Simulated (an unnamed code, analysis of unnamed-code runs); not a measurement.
# V_Cl (0) in a 54-atom cell of LiCl (Fm-3m), part 2 of 2

Wanted: the geometry of V_Cl at charge 0 in LiCl (Fm-3m), and the states that it brings. We take a cell of 54 host atoms with 1 Cl taken out.

unnamed code; plane-wave PAW DFT, PBE; relaxation and single points of a defect supercell.

So far: Starting point; Geometry, PBE.

## Step 3: Levels and charges at this geometry

Level of this step: plane-wave PAW DFT, PBE; single point of a neutral defect supercell on the structure relaxed with PBE; PAW set soft_1 (unnamed code).

Defect states can disperse in a cell of this size, so the energy is taken again at a 2×2×2 shifted mesh, on the relaxed structure. This run also reports how far each state near the gap is spread, and the spin density at the nuclei.

The sampling is now a 2×2×2 shifted mesh.

The input, q0_M1.point/input.yaml:

```yaml
crystal:
  checkpoint: "../q0_M1.relax_smeared.run"
  host: checkpoint
basis:
  ecutwfc: 420
  xc_grid: 2
hamiltonian:
  xc: pbe
  pseudopotentials: { kind: paw, paw: { folder: soft_1 } }
kpoints:
  mp_grid: { grid: [2, 2, 2], shift: [0.5, 0.5, 0.5] }
magnetization:
  spin_polarized: true
  initial_magnetization: 1
  spin_locking: { lock_magnetization: hard }
scf:
  occupations: { method: fermi_dirac, width: 0.01 }
  max_iter: 80
output:
  forces: true
  eigenvalues: true
  charged_corrections:
    epsilon: 3.15
    static_epsilon: 9.35
    defect_position: [0.5, 0.5, 0.5]
  eigenstates: { localisation: true }
  populations: true
  efg: {}
  band_densities: [{ bands: [v1, v1] }, { bands: [c1, c1] }]
  write_density: true
  write_potential: true
  volumetric_format: npy
checkpoint:
  read: "../q0_M1.relax_smeared.run"
  write: "../q0_M1.point.run"
  compress: false
  write_wavefunctions: false
  write_every: 100000
```

Launch:

```
> dft run input.yaml --threads 4 --pin off --max-ram 7536MiB --backend cpu --events-out ev --progress --plain --runs-dir out
```

Numbers of over 12 decimals in the logs are rounded to 6 here.

The program printed:

```text
[...]
crystal.checkpoint: the structure is that of <dir>, a `relax` run, at its step 4: its result, under pbe at a charge of 0 e; 53 atoms read, 0 with a starting moment; crystal.structure_sha256 for this input is
[...]
Crystal: 53 atoms, lattice volume = 921.567 Å³
Basis set: ecut = 420 eV, 18053 PW (Γ), exchange–correlation on 150×150×150 points (8 copies of the dense FFT grid, shifted against one another)
Bands: 185, of which v1, the nominal top of the filled ones, is band 132 counted from 1 (131 counted from 0)
Symmetry: 1 space group operations
[...]
k-points: 4 of 8 (time reversal used)
[...]
Starting moments: Σ|m| = 1 μB on 53 of 53 sites; this step starts from the density that it was given
[...]
SCF iter   7: F=-33687.557321 eV  HF=-33687.557321 eV  |F-HF|=1.87e-9  |Δ(HF+E_count)|=   3.50e-8  Δρ=2.00e-7 (↑1.99e-7 ↓2.00e-7)  dr2=2.83e-9  dr2_m=4.96e-12  M=1.000 μB ∫|m|=1.016 μB  ethr=1.86e-11  ⟨swp⟩=6.5  Hψ=8175  notcnv=0
SCF 1 converged in 7 iterations: F = -33687.557321 eV  dr2 = 2.83e-9
[...]
SCF converged after 7 iterations
Stability checked in part: among states of this total moment the steps that led to this state did not find it unstable. No probe was made; neither looks for a lower state of another moment (fixed_total_moment; see scf.lower_state_search)
an eigenvalue changed by more than its tolerance at an iteration that met the thresholds in force, so the SCF went on 1 time: the last check found none over its tolerance
Magnetization: 1.0000 μB (132.0000 up, 131.0000 down)
Absolute magnetization: 1.0158 μB (∫|ρ↑−ρ↓|, with the PAW one-centre terms)
[...]
Per-site moments (μB) at R_I (Å): [(9.052291318506126e-5, 1.061043), (0.000283114, 1.060989), (0.000852139, 1.061078), [... 50 left out ...]
Free energy (F): -33687.557321 eV
[...]
Internal energy: -33687.557321 eV  (E = F + TS)
E sigma→0 (E₀):  -33687.557321 eV
Fermi energy:    6.161500 (↑ 6.823276, ↓ 3.974857) eV
[...]
--- Forces (eV/Å), atoms counted from 1 ---
  atom   1  Li    -0.00226097     0.00073107    -0.00131042
  atom   2  Cl     0.00321512     0.00126904    -0.00130727
  [... 7 atoms left out ...]
  atom  10  Cl     0.00104430    -0.01319193    -0.01316246
  [... 1 atom left out ...]
  atom  12  Cl     0.01491194     0.00534743    -0.00937612
  [... 9 atoms left out ...]
  atom  22  Cl    -0.01351592     0.00290043    -0.01355737
  [... 1 atom left out ...]
  atom  24  Cl     0.00184962     0.00394195    -0.01275115
  [... 3 atoms left out ...]
  atom  28  Li     0.00158946    -0.00334717     0.03962562
  [... 3 atoms left out ...]
  atom  32  Li    -0.00001809     0.04593216    -0.00069326
  [... 1 atom left out ...]
  atom  34  Li    -0.04613718    -0.00361027     0.00031284
  [... 9 atoms left out ...]
  atom  44  Li     0.04308571     0.00145528    -0.00000264
  [... 1 atom left out ...]
  atom  46  Li    -0.00188127    -0.04696210    -0.00445886
  [... 3 atoms left out ...]
  atom  50  Li     0.00292869     0.00110165    -0.04458614
  [... 3 atoms left out ...]
  max |Σ_I F_I| component: 2.75e-6 eV/Å
--- PAW observables at the nuclei: V_zz in 10²¹ V/m², potentials from the cell's mean, atoms counted from 1 ---
  [... 18 lines on atoms farther from the defect left out ...]
  atom  10  Cl V_zz =    +0.492010   η = 0.0706   by run symmetry: allowed
            electrostatic potential = -1772.698038 V   contact ρ = 24273.852702 e/Å³   contact ρ_s (e/Å³): all electrons +0.218541, valence +0.223308
  [... 2 lines on atoms farther from the defect left out ...]
  atom  12  Cl V_zz =    +0.461890   η = 0.0707   by run symmetry: allowed
[...]
atom  22  Cl V_zz =    +0.518103   η = 0.0540   by run symmetry: allowed
[...]
atom  24  Cl V_zz =    +0.464133   η = 0.0800   by run symmetry: allowed
[...]
atom  28  Li V_zz =    +0.003903   η = 0.6225   by run symmetry: allowed
[...]
atom  32  Li V_zz =    +0.003142   η = 0.1998   by run symmetry: allowed
[...]
atom  34  Li V_zz =    +0.003341   η = 0.3480   by run symmetry: allowed
[...]
atom  44  Li V_zz =    +0.003284   η = 0.4327   by run symmetry: allowed
[...]
atom  46  Li V_zz =    +0.002982   η = 0.0297   by run symmetry: allowed
[...]
atom  50  Li V_zz =    +0.003720   η = 0.2837   by run symmetry: allowed
[...]
--- Band table (eV; the first three rows and the last of 8) ---
[...]
[... further k-points left out ...]
--- Löwdin populations: 53 sites ---
  site symbol       q [e]    m [muB]
     0     Li      2.3214     0.0015
     1     Cl      7.6204     0.0002
  [... 7 atoms left out ...]
     9     Cl      7.6218     0.0106
  [... 1 atom left out ...]
    11     Cl      7.6218     0.0107
  [... 9 atoms left out ...]
    21     Cl      7.6218     0.0107
  [... 1 atom left out ...]
    23     Cl      7.6218     0.0107
  [... 3 atoms left out ...]
    27     Li      2.3784     0.0936
  [... 3 atoms left out ...]
    31     Li      2.3770     0.0915
  [... 1 atom left out ...]
    33     Li      2.3768     0.0913
  [... 9 atoms left out ...]
    43     Li      2.3778     0.0925
  [... 1 atom left out ...]
    45     Li      2.3767     0.0911
  [... 3 atoms left out ...]
    49     Li      2.3772     0.0918
  [... 3 atoms left out ...]
  spilling = 0.006952 (of n_electrons = 263.000000)
--- Band densities, each state counted as filled ---
  window                                       electrons  max residual (eV)  cut levels
  bands: [v1, v1]                    1.000000 + 1.000000             1.0e-4           0
  bands: [c1, c1]                    1.000000 + 1.000000             1.3e-4           0
```

Run time: 3.9 min. Hardware: 4 threads of Arm Neoverse N1, shared host; peak memory 3.5 GiB; 15 min of CPU time.

Under PBE at a 2×2×2 shifted mesh the largest force component on this structure is 0.05 eV/Å.

States next to the filling edge at the first k-point, on the run's own zero (eigenstates.tsv). The participation number counts the atoms that a state is spread over, of 53; bands count from 0.

| spin | band | energy (eV) | occupation | participation | largest share on | share |
| --- | --- | --- | --- | --- | --- | --- |
| down | 125 | 1.154 | 1.00 | 19.7 | Cl35 | 0.09 |
| down | 126 | 1.188 | 1.00 | 26.4 | Cl16 | 0.05 |
| down | 127 | 1.215 | 1.00 | 25.3 | Cl53 | 0.05 |
| down | 128 | 1.216 | 1.00 | 25.3 | Cl2 | 0.06 |
| down | 129 | 1.317 | 1.00 | 26.7 | Cl18 | 0.05 |
| down | 130 | 1.318 | 1.00 | 26.6 | Cl6 | 0.05 |
| down | 131 | 6.619 | 0.00 | 12.1 | Li28 | 0.12 |
| down | 132 | 7.981 | 0.00 | 48.8 | Li1 | 0.03 |
| down | 133 | 8.269 | 0.00 | 50.5 | Li23 | 0.03 |
| down | 134 | 8.442 | 0.00 | 46.1 | Li28 | 0.03 |
| down | 135 | 8.600 | 0.00 | 50.0 | Li1 | 0.03 |
| up | 126 | 1.182 | 1.00 | 26.6 | Cl16 | 0.05 |
| up | 127 | 1.211 | 1.00 | 25.6 | Cl53 | 0.05 |
| up | 128 | 1.211 | 1.00 | 25.5 | Cl2 | 0.05 |
| up | 129 | 1.315 | 1.00 | 26.4 | Cl18 | 0.05 |
| up | 130 | 1.315 | 1.00 | 26.3 | Cl6 | 0.05 |
| up | 131 | 5.546 | 1.00 | 10.0 | Li28 | 0.13 |
| up | 132 | 7.943 | 0.00 | 49.6 | Li1 | 0.03 |
| up | 133 | 8.236 | 0.00 | 45.0 | Cl26 | 0.03 |
| up | 134 | 8.309 | 0.00 | 41.0 | Li46 | 0.04 |
| up | 135 | 8.551 | 0.00 | 39.2 | Li32 | 0.05 |
| up | 136 | 8.552 | 0.00 | 39.5 | Li34 | 0.05 |

Under PBE at the first k-point of a 2×2×2 shifted mesh, the highest filled state is spin up, spread over 10 of 53 atoms, and the lowest empty one, 1.07 eV above it, is spin down, spread over 12 of 53 atoms.

Löwdin populations of the atoms near the centre, and their excess over far atoms of the same element, which can also hold differences between inequivalent host sites (the log counts sites from 0):

| atom | distance from the centre (Å) | electrons | excess |
| --- | --- | --- | --- |
| Li28 | 2.57 | 2.378 | 0.058 |
| Li44 | 2.58 | 2.378 | 0.057 |
| Li50 | 2.59 | 2.377 | 0.057 |
| Li34 | 2.59 | 2.377 | 0.056 |
| Li32 | 2.59 | 2.377 | 0.056 |
| Li46 | 2.59 | 2.377 | 0.056 |
| Cl22 | 3.62 | 7.622 | 0.000 |
| Cl12 | 3.62 | 7.622 | 0.000 |

The atoms' spheres hold 0.24 of the 1 μB, none over 0.03 μB.

Isotropic hyperfine couplings from the contact spin densities (Fermi contact term with core polarisation, no dipolar part), the largest:

| atom | isotope | distance from the centre (Å) | contact spin density (e/Å³) | A (MHz) |
| --- | --- | --- | --- | --- |
| Li28 | 7Li | 2.57 | 0.0684 | 17.6 |
| Li44 | 7Li | 2.58 | 0.0671 | 17.3 |
| Li50 | 7Li | 2.59 | 0.0661 | 17.0 |
| Li32 | 7Li | 2.59 | 0.0659 | 17.0 |
| Li34 | 7Li | 2.59 | 0.0656 | 16.9 |
| Li46 | 7Li | 2.59 | 0.0655 | 16.9 |
| Cl22 | 35Cl | 3.62 | 0.220 | 14.3 |
| Cl26 | 35Cl | 3.63 | 0.219 | 14.2 |
| Cl33 | 35Cl | 3.62 | 0.219 | 14.2 |
| Cl10 | 35Cl | 3.62 | 0.219 | 14.2 |

Spin density in the ac plane at fractional y = 0.500, through the centre, with atoms of Cl within 0.45 Å of it.

Values in units of 1e-2 e/Å³, 13 rows by 16 columns, each cell a mean:
```
0.1 0.2 0.1 0.0 0.0 0.0 0.0 0.2 0.2 0.1 0.0 0.0 0.0 0.0 0.0 0.1
0.1 0.3 0.2 0.1 0.0 0.0 0.0 0.2 0.3 0.1 0.0 0.0 0.0 0.0 0.0 0.0
0.0 0.0 0.2 0.5 0.1 0.0 0.0 0.3 0.3 0.1 0.0 0.0 0.0 0.0 0.0 0.0
0.0 0.0 0.0 0.1 0.1 0.5 0.7 0.4 0.2 0.0 0.0 0.0 0.0 0.0 0.0 0.0
0.0 0.0 0.0 0.0 0.5 1.4 2.2 2.2 1.5 0.6 0.1 0.0 0.0 0.0 0.0 0.0
0.1 0.1 0.2 0.1 0.5 1.8 3.1 3.7 3.3 2.1 0.7 0.1 0.2 0.1 0.2 0.1
0.2 0.3 0.2 0.4 0.2 1.1 2.7 3.8 4.0 3.3 1.8 0.4 0.3 0.3 0.4 0.2
0.1 0.1 0.1 0.1 0.0 0.3 1.4 2.7 3.4 3.2 2.2 0.9 0.1 0.1 0.0 0.1
0.0 0.0 0.0 0.0 0.0 0.0 0.2 0.8 1.6 1.9 1.4 0.6 0.1 0.0 0.0 0.0
0.0 0.0 0.0 0.0 0.0 0.0 0.0 0.2 0.2 0.4 0.4 0.1 0.1 0.1 0.0 0.0
0.0 0.0 0.0 0.0 0.0 0.0 0.0 0.2 0.4 0.1 0.0 0.0 0.4 0.3 0.0 0.0
0.0 0.0 0.0 0.0 0.0 0.0 0.1 0.3 0.3 0.0 0.0 0.0 0.0 0.1 0.4 0.2
0.1 0.0 0.0 0.0 0.0 0.0 0.1 0.1 0.2 0.1 0.0 0.0 0.0 0.0 0.1 0.2
```
Columns run along a (10.9 Å), rows up along c (10.9 Å). Atoms in or near the plane, at fractional coordinates: Cl at (0.17, 0.17), Cl at (0.17, 0.50), Cl at (0.17, 0.83), Cl at (0.50, 0.17), Cl at (0.50, 0.83), Cl at (0.83, 0.17), Cl at (0.83, 0.50), Cl at (0.83, 0.83).

Valence density in the ac plane at fractional y = 0.500, through the centre, with atoms of Cl within 0.45 Å of it. It is the smooth field of the valence electrons, not physical close to the nuclei.

Ten even steps from '0' (0.0 e/Å³) to '9' (1.6 e/Å³), each cell a mean:
```
0001000000000100000000011000000
0124421000002343100000134420000
0148985200003799730000269984100
0038858620002795883000159669410
0014878941000388895100026879720
0001368731000026874100002478520
0000012210000001222100000012210
0000000000000000000000000000000
0001000000000000000000011000000
0124421000000000000000134420000
0148986200000000000000269984100
0038858620000000000000159668410
0014879941000000000000026879720
0001368731000000000000002478520
0000012210000000000000000012210
0000000000000000000000000000000
0001000000000100000000011000000
0124431000002443200000134420000
0148985200003799730000269984100
0038858620002795783000159668410
0014979831000378895100026979720
0001368631000025774100001477520
0000012210000001221100000012210
0000000000000000000000000000000
```
Columns run along a (10.9 Å), rows up along c (10.9 Å). Atoms in or near the plane, at fractional coordinates: Cl at (0.17, 0.17), Cl at (0.17, 0.50), Cl at (0.17, 0.83), Cl at (0.50, 0.17), Cl at (0.50, 0.83), Cl at (0.83, 0.17), Cl at (0.83, 0.50), Cl at (0.83, 0.83).

Electrostatic potential energy in the ac plane at fractional y = 0.500, through the centre, with atoms of Cl within 0.45 Å of it. With pseudopotentials it is smooth inside the atoms' cores, unlike the true potential.

Ten even steps from '_' (-37 eV) to '@' (9 eV), each cell a mean:
```
@@@@@@@@@@@@@@@@@@@@@@@@@@@@@@@@@@@@@@@@@@@@@@@@@@@@@@@@@@@@@@
@@@@%%####%%@@@@@@@@@@@@@@##**##@@@@@@@@@@@@@@%%**##%%@@@@@@@@
@@@@##::..::++%%@@@@@@@@%%--....==%%@@@@@@@@%%++....::**@@@@@@
@@@@##::______==%%@@@@@@%%==______--%%@@@@@@@@**..____..**@@@@
@@@@@@**..____..##@@@@@@@@##::______**@@@@@@@@%%==______--%%@@
@@@@@@@@##==::--##@@@@@@@@@@%%++----**@@@@@@@@@@%%**----++%%@@
@@@@@@@@@@@@%%%%@@@@@@@@@@@@@@@@%%%%%%@@@@@@@@@@@@@@%%%%%%@@@@
@@@@@@@@@@@@@@@@@@@@@@@@@@@@@@@@@@@@@@@@@@@@@@@@@@@@@@@@@@@@@@
@@@@@@@@@@@@@@@@@@@@@@@@@@@@@@@@@@@@@@@@@@@@@@@@@@@@@@@@@@@@@@
@@@@%%##**%%@@@@@@@@@@@@@@@@@@@@@@@@@@@@@@@@@@%%**##%%@@@@@@@@
@@@@##::__..++%%@@@@@@@@@@@@@@@@@@@@@@@@@@@@%%++....::##@@@@@@
@@@@##::______==%%@@@@@@@@@@@@@@@@@@@@@@@@@@@@++..____..**@@@@
@@@@@@**..____..##@@@@@@@@@@@@@@@@@@@@@@@@@@@@%%==______==%%@@
@@@@@@@@##==::==##@@@@@@@@@@@@@@@@@@@@@@@@@@@@@@%%**----++%%@@
@@@@@@@@@@@@%%%%@@@@@@@@@@@@@@@@@@@@@@@@@@@@@@@@@@@@@@%%%%@@@@
@@@@@@@@@@@@@@@@@@@@@@@@@@@@@@@@@@@@@@@@@@@@@@@@@@@@@@@@@@@@@@
@@@@@@@@@@@@@@@@@@@@@@@@@@@@@@@@@@@@@@@@@@@@@@@@@@@@@@@@@@@@@@
@@@@%%##**%%@@@@@@@@@@@@%%##**##%%@@@@@@@@@@@@##**##%%@@@@@@@@
@@@@##::__::++%%@@@@@@@@%%--__..--##@@@@@@@@%%++..__::**@@@@@@
@@@@##::______==%%@@@@@@%%==______::%%@@@@@@@@++..____..**@@@@
@@@@@@**..____::##@@@@@@@@##--______**@@@@@@@@%%==______==%%@@
@@@@@@@@##==--==##@@@@@@@@@@%%++----##@@@@@@@@@@%%**----++%%@@
@@@@@@@@@@@@%%%%@@@@@@@@@@@@@@@@%%%%@@@@@@@@@@@@@@@@@@%%%%@@@@
@@@@@@@@@@@@@@@@@@@@@@@@@@@@@@@@@@@@@@@@@@@@@@@@@@@@@@@@@@@@@@
```
Columns run along a (10.9 Å; values clipped at the 3rd and 97th percentile), rows up along c (10.9 Å). Atoms in or near the plane, at fractional coordinates: Cl at (0.17, 0.17), Cl at (0.17, 0.50), Cl at (0.17, 0.83), Cl at (0.50, 0.17), Cl at (0.50, 0.83), Cl at (0.83, 0.17), Cl at (0.83, 0.50), Cl at (0.83, 0.83).

From the caveats of place-levels on the PBE run of this state at a 2×2×2 shifted mesh, each cut to its opening words:

- charge 0 (1 μB): its alignment with the host at atomic sites is doubtful: the cell is too small to show whether the defect's potential has decayed: take a larger one

## Step 4: Summary of results

```json
{
  "charge": "0",
  "total moment": "1.00 μB, locked in the input",
  "energy gained in the first finished relaxation of this state as set up": "0.12 eV, from the randomly displaced start",
  "largest displacement from the ideal sites": "0.02 Å",
  "atoms nearest to the centre": "Li 2.57, Li 2.58, Li 2.59, Li 2.59, Li 2.59, Li 2.59 Å",
  "highest filled state at the first k-point": "spin up, spread over 10 of 53 atoms",
  "lowest empty state at the first k-point": "1.07 eV above it, spin down, spread over 12 of 53 atoms",
  "largest contact hyperfine coupling": "17.6 MHz (7Li, Li28)"
}
```

At charge 0 the cell relaxes by 0.12 eV from its start (a figure that depends in part on that start) in its first finished relaxation; after the last one (PBE) atoms stand up to 0.02 Å from the ideal sites; at the first k-point the highest filled state is spread over 10 of 53 atoms and the lowest empty one lies 1.07 eV above it. place-levels (PBE) holds charge 0 at 1 μB, and puts (+1/0) at 4.54 eV above the valence top, with a gap of 6.26 eV. The energy fell by 0.116 eV from the randomly displaced start; against the sites as typed, Cl33 ends farthest off, by 0.02 Å, once the mean shift is taken out. Keep in mind: PBE makes the gap too small and tends to spread out bound carriers.

[Logs are printed without paths, hosts, clocks, repeated set-up lines and the standing remarks that a program may print on its own settings, such as how far it seeks lower states.]

[Hosts, paths, dates, database ids (printed as entryN), source tags and the programs' standing remarks are cut or masked in the printed files.]

[A defect's name tells the site on which it was built; relaxed atoms can leave that site.]

[For some hosts the program warned that the k-mesh of the response run may be too coarse for force constants and the static dielectric constant; such warnings are not shown here.]
